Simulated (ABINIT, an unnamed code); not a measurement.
# YbP (Fm-3m): phonons and their coupling to the electrons, part 2 of 6

Wanted: the coupling constant λ of YbP (Fm-3m) at ambient pressure.

ABINIT 10.8.3; DFT PBE, scalar-relativistic, plane waves, PseudoDojo norm-conserving, 4f in core pseudopotentials.

So far. Step 3 (Relaxing the cell and atoms): The volume changes by -0.0 % in this run and stands -0.0 % from the first cell. Step 4 (Ground state): The cell stands at -3.6 GPa: the relaxation ran with a smoothed and higher cutoff, and the difference is a stress of the finite basis. A stress of this size shows a cutoff too low for these files. The relaxed cell has a = 5.551 Å (conventional setting).

**5. Zone-centre response**

At q = 0 one unit cell holds all displacements. The response is solved for single atoms along the cell's directions, and symmetry skips those that follow from others. The crystal is treated as a metal, which screens a static field, so no field response is asked.

Contents of dfpt_gamma.abi:

```

# common to the responses
getwfk_filepath "gso_WFK"
kptopt 2
nqpt 1
qpt 0.0 0.0 0.0
asr 0
chneut 0

# displacements
rfphon 1
rfatpol 1 2
rfdir 1 1 1
tolvrs 1.0d-10
prtwf 0
prtpot 1

# basis, mesh and filling
ecut 19.0
ngkpt 8 8 8
nshiftk 1
shiftk 0.0 0.0 0.0
istwfk *1
occopt 7
tsmear 0.01
nband 14
nstep 100
diemac 1000000.0
prtebands 0
prtgsr 0

# cell and atoms
acell 7.417777994 7.417777994 7.417777994
rprim 
    0.0 0.7071067812 0.7071067812
    0.7071067812 0.0 0.7071067812
    0.7071067812 0.7071067812 0.0
ntypat 2
znucl 70 15
natom 2
typat 1 2
xred 
    0.5 0.5 0.5
    0.0 0.0 0.0
pp_dirpath "./pseudo"
pseudos "Yb.upf, P.upf"
```

On the command line:

```sh
$ OMP_NUM_THREADS=1 mpirun -n 8 abinit dfpt_gamma.abi > dfpt_gamma.log
```

Numbers of over 12 decimals in the logs are rounded to 6 here.

dfpt_gamma.abo, the main output file:

```text
[banners, grids, parts of the stress and lines that vanish by symmetry left out]
- input  file    -> dfpt_gamma.abi
- output file    -> dfpt_gamma.abo
- root for input  files -> dfpt_gammai
- root for output files -> dfpt_gammao

 Symmetries : space group Fm -3 m (#225); Bravais cF (face-center cubic)
================================================================================
 Values of the parameters that define the memory need of the present run (RF).
     intxc =       0      iscf =       7    lmnmax =       8     lnmax =       8
     mgfft =      30  mpssoang =       4    mqgrid =    3001     natom =       2
  nloc_mem =       1    nspden =       1   nspinor =       1    nsppol =       1
      nsym =      48    n1xccc =    2501    ntypat =       2    occopt =       7
   xclevel =       2
-    mband =          14        mffmem =           1         mkmem =          33
-   mkqmem =          33        mk1mem =          33           mpw =        1158
      nfft =       27000          nkpt =         260
- my_mband =          14
================================================================================
================================================================================

--------------------------------------------------------------------------------
------------- Echo of variables that govern the present computation ------------
--------------------------------------------------------------------------------
-
- outvars: echo of selected default values
-   iomode0 =  0 , fftalg0 =312 , wfoptalg0 =  0
-
- outvars: echo of global parameters not present in the input file
-  max_nthreads =    1
-
 -outvars: echo values of preprocessed input variables
 [... echo left out ...]
================================================================================

 chkinp: Checking input parameters for consistency.

[...]
== DATASET  1 ==================================================================
-   mpi_nproc: 8, omp_nthreads: 1 (-1 if OMP is not activated)

--- !DatasetInfo
iteration_state: {dtset: 1, }
dimensions: {natom: 2, nkpt: 260, mband: 14, nsppol: 1, nspinor: 1, nspden: 1, mpw: 1158, }
cutoff_energies: {ecut:  19.0, pawecutdg:  -1.0, }
electrons: {nelect:   1.60000000E+01, charge:   0.00000000E+00, occopt:   7.00000000E+00, tsmear:   1.00000000E-02, }
meta: {optdriver: 1, rfphon: 1, }
...

 mkfilename: getwfk from: gso_WFK

 Real(R)+Recip(G) space primitive vectors, cartesian coordinates (Bohr,Bohr^-1):
 R(1)=  0.0000000  5.2451611  5.2451611  G(1)= -0.0953260  0.0953260  0.0953260
 R(2)=  5.2451611  0.0000000  5.2451611  G(2)=  0.0953260 -0.0953260  0.0953260
 R(3)=  5.2451611  5.2451611  0.0000000  G(3)=  0.0953260  0.0953260 -0.0953260
 Unit cell volume ucvol=  2.8860676E+02 bohr^3
 Angles (23,13,12)=  6.00000000E+01  6.00000000E+01  6.00000000E+01 degrees
 setup1 : take into account q-point for computing boxcut.

 getcut: wavevector=  0.0000  0.0000  0.0000  ngfft=  30  30  30
         ecut(hartree)=     19.000   => boxcut(ratio)=   2.06342

--- Pseudopotential description ------------------------------------------------
- pspini: atom type   1  psp file is ./pseudo/Yb.upf

- pspini: atom type   2  psp file is ./pseudo/P.upf

   5.67557437E+02                                ecore*ucvol(ha*bohr**3)
--------------------------------------------------------------------------------

 ==>  initialize data related to q vector <==

 The list of irreducible perturbations for this q vector is:
    1)    idir= 1    ipert=   1
    2)    idir= 1    ipert=   2

[...]
The perturbation idir=   2  ipert=   1 is
 symmetric of a previously calculated perturbation.
 So, its SCF calculation is not needed.

 The perturbation idir=   3  ipert=   1 is
 symmetric of a previously calculated perturbation.
 So, its SCF calculation is not needed.

 The perturbation idir=   2  ipert=   2 is
 symmetric of a previously calculated perturbation.
 So, its SCF calculation is not needed.

 The perturbation idir=   3  ipert=   2 is
 symmetric of a previously calculated perturbation.
 So, its SCF calculation is not needed.

--------------------------------------------------------------------------------
 Perturbation wavevector (in red.coord.)   0.000000  0.000000  0.000000
 Perturbation : displacement of atom   1   along direction   1
 Found     4 symmetries that leave the perturbation invariant.

[...]
dfpt_looppert : total number of electrons, from k and k+q
  fully or partially occupied states are    1.600000E+01 and    1.600000E+01.
 Initialisation of the first-order wave-functions :
  ireadwf=   0

--- !BeginCycle
iteration_state: {dtset: 1, }
solver: {iscf: 7, nstep: 100, nline: 4, wfoptalg: 0, }
tolerances: {tolvrs: 1.00E-10, }
...

     iter   2DEtotal(Ha)        deltaE(Ha) residm    vres2
-ETOT  1   3.764765     -1.363E+03 4.270E+00 4.757E+02
 ETOT  2   3.060128     -7.046E-01 4.337E-02 1.835E+01
 ETOT  3   3.048235     -1.189E-02 7.867E-04 7.919E-01
 ETOT  4   3.047850     -3.846E-04 3.677E-05 3.830E-02
 ETOT  5   3.047834     -1.621E-05 1.111E-06 8.083E-04
[...]
At SCF step    9       vres2   =  7.95E-12 < tolvrs=  1.00E-10 =>converged.
[...]
Mean square residual over all n,k,spin=   20.154E-15; max=  34.130E-13

 Thirteen components of 2nd-order total energy (hartree) are
 1,2,3: 0th-order hamiltonian combined with 1st-order wavefunctions
     kin0=   7.82535696E+02 eigvalue=   1.61919522E+02  local=  -4.02880894E+02
 4,5,6: 1st-order hamiltonian combined with 1st and 0th-order wfs
 loc psp =  -1.96059582E+03  Hartree=   5.21139305E+02     xc=  -1.18203288E+02
 note that "loc psp" includes a xc core correction that could be resolved
 7,8,9: eventually, occupation + non-local contributions
    edocc=   2.74833713E+02     enl0=   1.44553238E+02   enl1=  -7.67198769E+02
 1-9 gives the relaxation energy (to be shifted if some occ is /=2.0)
   erelax=  -1.36389729E+03
 10,11,12 Non-relaxation  contributions : frozen-wavefunctions and Ewald
 fr.local=   8.91737012E+02 fr.nonlo=   3.86929755E+02  Ewald=   4.39230475E+01
 13,14 Frozen wf xc core corrections (1) and (2)
 frxc 1  =  -1.85872742E+02  frxc 2 =   2.30228055E+02
 Resulting in :
 2DEtotal=    0.3047833448E+01 Ha. Also 2DEtotal=    0.829357731758E+02 eV
    (2DErelax=   -1.3638972943E+03 Ha. 2DEnonrelax=    1.3669451277E+03 Ha)
    (  non-var. 2DEtotal :    3.0478344160E+00 Ha)

[...]
Perturbation wavevector (in red.coord.)   0.000000  0.000000  0.000000
 Perturbation : displacement of atom   2   along direction   1
 Found     4 symmetries that leave the perturbation invariant.

--------------------------------------------------------------------------------

--------------------------------------------------------------------------------

 dfpt_looppert : total number of electrons, from k and k+q
  fully or partially occupied states are    1.600000E+01 and    1.600000E+01.
 Initialisation of the first-order wave-functions :
  ireadwf=   0

--- !BeginCycle
iteration_state: {dtset: 1, }
solver: {iscf: 7, nstep: 100, nline: 4, wfoptalg: 0, }
tolerances: {tolvrs: 1.00E-10, }
...

     iter   2DEtotal(Ha)        deltaE(Ha) residm    vres2
-ETOT  1   4.037808     -1.926E+02 1.041E+00 1.424E+03
[...]
ETOT  8   3.046517     -9.294E-12 1.334E-11 4.206E-10
 ETOT  9   3.046517      3.695E-13 8.335E-13 9.281E-12

 At SCF step    9       vres2   =  9.28E-12 < tolvrs=  1.00E-10 =>converged.
[...]
Mean square residual over all n,k,spin=   39.754E-16; max=  83.345E-14

 Thirteen components of 2nd-order total energy (hartree) are
 1,2,3: 0th-order hamiltonian combined with 1st-order wavefunctions
     kin0=   1.58254633E+02 eigvalue=  -7.15886480E+00  local=  -1.00952013E+02
 4,5,6: 1st-order hamiltonian combined with 1st and 0th-order wfs
 loc psp =  -1.21236495E+02  Hartree=   4.89879854E+01     xc=  -1.83998057E+01
 note that "loc psp" includes a xc core correction that could be resolved
 7,8,9: eventually, occupation + non-local contributions
    edocc=   1.87117775E+01     enl0=   9.41809380E+01   enl1=  -2.66012805E+02
 1-9 gives the relaxation energy (to be shifted if some occ is /=2.0)
   erelax=  -1.93624650E+02
 10,11,12 Non-relaxation  contributions : frozen-wavefunctions and Ewald
 fr.local=   1.95151775E+01 fr.nonlo=   1.39176462E+02  Ewald=   4.39230475E+01
 13,14 Frozen wf xc core corrections (1) and (2)
 frxc 1  =  -2.13740066E+01  frxc 2 =   1.54304867E+01
 Resulting in :
 2DEtotal=    0.3046516981E+01 Ha. Also 2DEtotal=    0.828999502862E+02 eV
    (2DErelax=   -1.9362465011E+02 Ha. 2DEnonrelax=    1.9667116709E+02 Ha)
    (  non-var. 2DEtotal :    3.0465169563E+00 Ha)

[...]
---- first-order wavefunction calculations are completed ----

 ==> Compute Derivative Database <==

 [... matrices left out ...]
  Phonon wavevector (reduced coordinates) :  0.00000  0.00000  0.00000
 Phonon energies in Hartree :
  -5.160832E-06 -5.160831E-06 -5.160831E-06  1.075293E-03  1.075293E-03
   1.075293E-03
 Phonon frequencies in cm-1    :
- -1.132672E+00 -1.132672E+00 -1.132671E+00  2.359995E+02  2.359995E+02
-  2.359995E+02

== END DATASET(S) ==============================================================
================================================================================

 -outvars: echo values of variables after computation
            acell      7.4177779940E+00  7.4177779940E+00  7.4177779940E+00 Bohr
           etotal      3.0465169814E+00
            fcart      0.0000000000E+00  0.0000000000E+00  0.0000000000E+00
           strten      0.0000000000E+00  0.0000000000E+00  0.0000000000E+00
================================================================================
```

Read from the output:

| Item | Value |
| --- | --- |
| largest acoustic frequency at the zone centre before the sum rule | -1.13 cm⁻¹ |
| highest optical zone-centre mode (no LO-TO term) | 236 cm⁻¹ |
| lowest optical zone-centre mode | 236 cm⁻¹ |

The acoustic modes at Γ come out as far as 1.1 cm⁻¹ from zero, where they should vanish, a small numerical error.

**6. Phonons on a q mesh**

Linear response treats each wavevector of the 4×4×4 mesh in the unit cell; the first-order potentials are kept for the electron-phonon matrix elements.

Contents of dfpt_q.abi:

```
ndtset 7

# wavevectors
qpt1 0.25 0.0 0.0
qpt2 0.5 0.0 0.0
qpt3 0.25 0.25 0.0
qpt4 0.5 0.25 0.0
qpt5 -0.25 0.25 0.0
qpt6 0.5 0.5 0.0
qpt7 -0.25 0.5 0.25

# displacements
getwfk_filepath "gso_WFK"
getwfq_filepath "gso_WFK"
kptopt 3
nqpt 1
rfphon 1
rfatpol 1 2
rfdir 1 1 1
tolvrs 1.0d-10
prtwf 0
prtpot 1

# basis, mesh and filling
ecut 19.0
ngkpt 8 8 8
nshiftk 1
shiftk 0.0 0.0 0.0
istwfk *1
occopt 7
tsmear 0.01
nband 14
nstep 100
diemac 1000000.0
prtebands 0
prtgsr 0

# cell and atoms
acell 7.417777994 7.417777994 7.417777994
rprim 
    0.0 0.7071067812 0.7071067812
    0.7071067812 0.0 0.7071067812
    0.7071067812 0.7071067812 0.0
ntypat 2
znucl 70 15
natom 2
typat 1 2
xred 
    0.5 0.5 0.5
    0.0 0.0 0.0
pp_dirpath "./pseudo"
pseudos "Yb.upf, P.upf"
```

On the command line:

```sh
$ OMP_NUM_THREADS=1 mpirun -n 8 abinit dfpt_q.abi > dfpt_q.log
```

dfpt_q.abo, the main output file:

```text
[banners, grids, parts of the stress and lines that vanish by symmetry left out]
- input  file    -> dfpt_q.abi
- output file    -> dfpt_q.abo
- root for input  files -> dfpt_qi
[...]
DATASET    1 : space group Fm -3 m (#225); Bravais cF (face-center cubic)
[...]
nfft =       27000          nkpt =         512
[...]
DATASET    2 : space group Fm -3 m (#225); Bravais cF (face-center cubic)
[...]
nfft =       27000          nkpt =         512
[...]
DATASET    3 : space group Fm -3 m (#225); Bravais cF (face-center cubic)
[...]
nfft =       27000          nkpt =         512
[...]
DATASET    4 : space group Fm -3 m (#225); Bravais cF (face-center cubic)
[...]
nfft =       27000          nkpt =         512
[...]
DATASET    5 : space group Fm -3 m (#225); Bravais cF (face-center cubic)
[...]
nfft =       27000          nkpt =         512
[...]
DATASET    6 : space group Fm -3 m (#225); Bravais cF (face-center cubic)
[...]
nfft =       27000          nkpt =         512
[...]
DATASET    7 : space group Fm -3 m (#225); Bravais cF (face-center cubic)
[...]
nfft =       27000          nkpt =         512
[...]
== DATASET  1 ==================================================================
[...]
cutoff_energies: {ecut:  19.0, pawecutdg:  -1.0, }
[...]
Perturbation : displacement of atom   1   along direction   1
[...]
-ETOT  1   7.150509     -1.546E+03 4.039E+00 2.345E+04
 ETOT  2   5.250909     -1.900E+00 1.054E-01 4.248E+02
 ETOT  3   5.225934     -2.498E-02 3.059E-03 2.070E+02
 ETOT  4   5.214899     -1.104E-02 2.677E-04 1.503E+01
 ETOT  5   5.214131     -7.688E-04 9.040E-06 5.205E-01
[...]
At SCF step   11       vres2   =  5.12E-11 < tolvrs=  1.00E-10 =>converged.
[...]
Perturbation : displacement of atom   1   along direction   2
[...]
-ETOT  1   3.807807     -1.370E+03 4.570E+00 4.108E+02
[...]
At SCF step   10       vres2   =  1.07E-11 < tolvrs=  1.00E-10 =>converged.
[...]
Perturbation : displacement of atom   2   along direction   1
[...]
-ETOT  1   16.582717809466     -2.186E+02 1.287E+00 1.874E+05
[...]
At SCF step   12       vres2   =  6.78E-12 < tolvrs=  1.00E-10 =>converged.
[...]
Perturbation : displacement of atom   2   along direction   2
[...]
-ETOT  1   4.794224     -1.933E+02 1.093E+00 1.684E+03
[...]
At SCF step   10       vres2   =  1.70E-11 < tolvrs=  1.00E-10 =>converged.
[...]
Phonon wavevector (reduced coordinates) :  0.25000  0.00000  0.00000
 Phonon energies in Hartree :
[...]
Phonon frequencies in cm-1    :
-  7.002947E+01  7.002947E+01  1.052678E+02  2.472423E+02  2.472423E+02
-  3.045289E+02
[...]
== DATASET  2 ==================================================================
[...]
cutoff_energies: {ecut:  19.0, pawecutdg:  -1.0, }
[...]
- 15.00000   5.00000  171031                  znucl, zion, pspdat
[...]
Perturbation : displacement of atom   1   along direction   1
[...]
-ETOT  1   6.200279     -1.448E+03 4.291E+00 3.069E+03
[...]
At SCF step   11       vres2   =  3.87E-12 < tolvrs=  1.00E-10 =>converged.
[...]
Perturbation : displacement of atom   1   along direction   2
[...]
-ETOT  1   6.595469     -1.475E+03 3.510E+00 5.507E+03
[...]
At SCF step   10       vres2   =  3.07E-12 < tolvrs=  1.00E-10 =>converged.
[...]
Perturbation : displacement of atom   2   along direction   1
[...]
-ETOT  1   8.243342     -2.065E+02 1.271E+00 9.992E+03
[...]
At SCF step   10       vres2   =  3.18E-11 < tolvrs=  1.00E-10 =>converged.
[...]
Perturbation : displacement of atom   2   along direction   2
[...]
-ETOT  1   7.596187     -2.128E+02 1.226E+00 8.847E+03
[...]
ETOT  9   4.736044     -4.718E-12 1.676E-10 2.144E-10
 ETOT 10   4.736044     -2.188E-12 2.433E-12 4.102E-12
 At SCF step   10       vres2   =  4.10E-12 < tolvrs=  1.00E-10 =>converged.
[...]
Phonon wavevector (reduced coordinates) : -0.25000  0.50000  0.25000
 Phonon energies in Hartree :
[...]
Phonon frequencies in cm-1    :
-  9.555391E+01  9.555391E+01  1.193831E+02  2.766729E+02  2.766729E+02
-  2.851306E+02
[...]
fcart7     0.0000000000E+00  0.0000000000E+00  0.0000000000E+00
       
================================================================================
```

Read from the output:

```yaml
lowest_mode_on_the_q_mesh_acoustic_ones_at_the_zone_centre_apart: 61.21 cm⁻¹
```

Frequencies (cm⁻¹) before the sum rule at the irreducible wavevectors but Γ, which is solved apart; negative means imaginary. Frequencies by wavevector:

```csv
q (fractions),star,mode 1,mode 2,mode 3,mode 4,mode 5,mode 6
0.25 0 0,8,70.03,70.03,105.3,247.2,247.2,304.5
0.5 0 0,4,96.2,96.2,155.5,256.9,256.9,317.2
0.25 0.25 0,6,61.21,61.21,111.8,248.3,248.3,294
0.5 0.25 0,24,91.22,99,124.8,254.8,272.2,299.4
-0.25 0.25 0,12,81.92,95.53,135,259.8,268.3,305.2
0.5 0.5 0,3,83.36,83.36,104.1,246.9,246.9,288
-0.25 0.5 0.25,6,95.55,95.55,119.4,276.7,276.7,285.1
```

[end of part 2 of 6]

[Host names and launcher messages were left out of these logs when they were recorded.]

[Logs are printed without paths, hosts, clocks, repeated set-up lines and the standing remarks that a program may print on its own settings, such as how far it seeks lower states.]

[Hosts, paths, dates, database ids (printed as entryN), source tags and the programs' standing remarks are cut or masked in the printed files.]
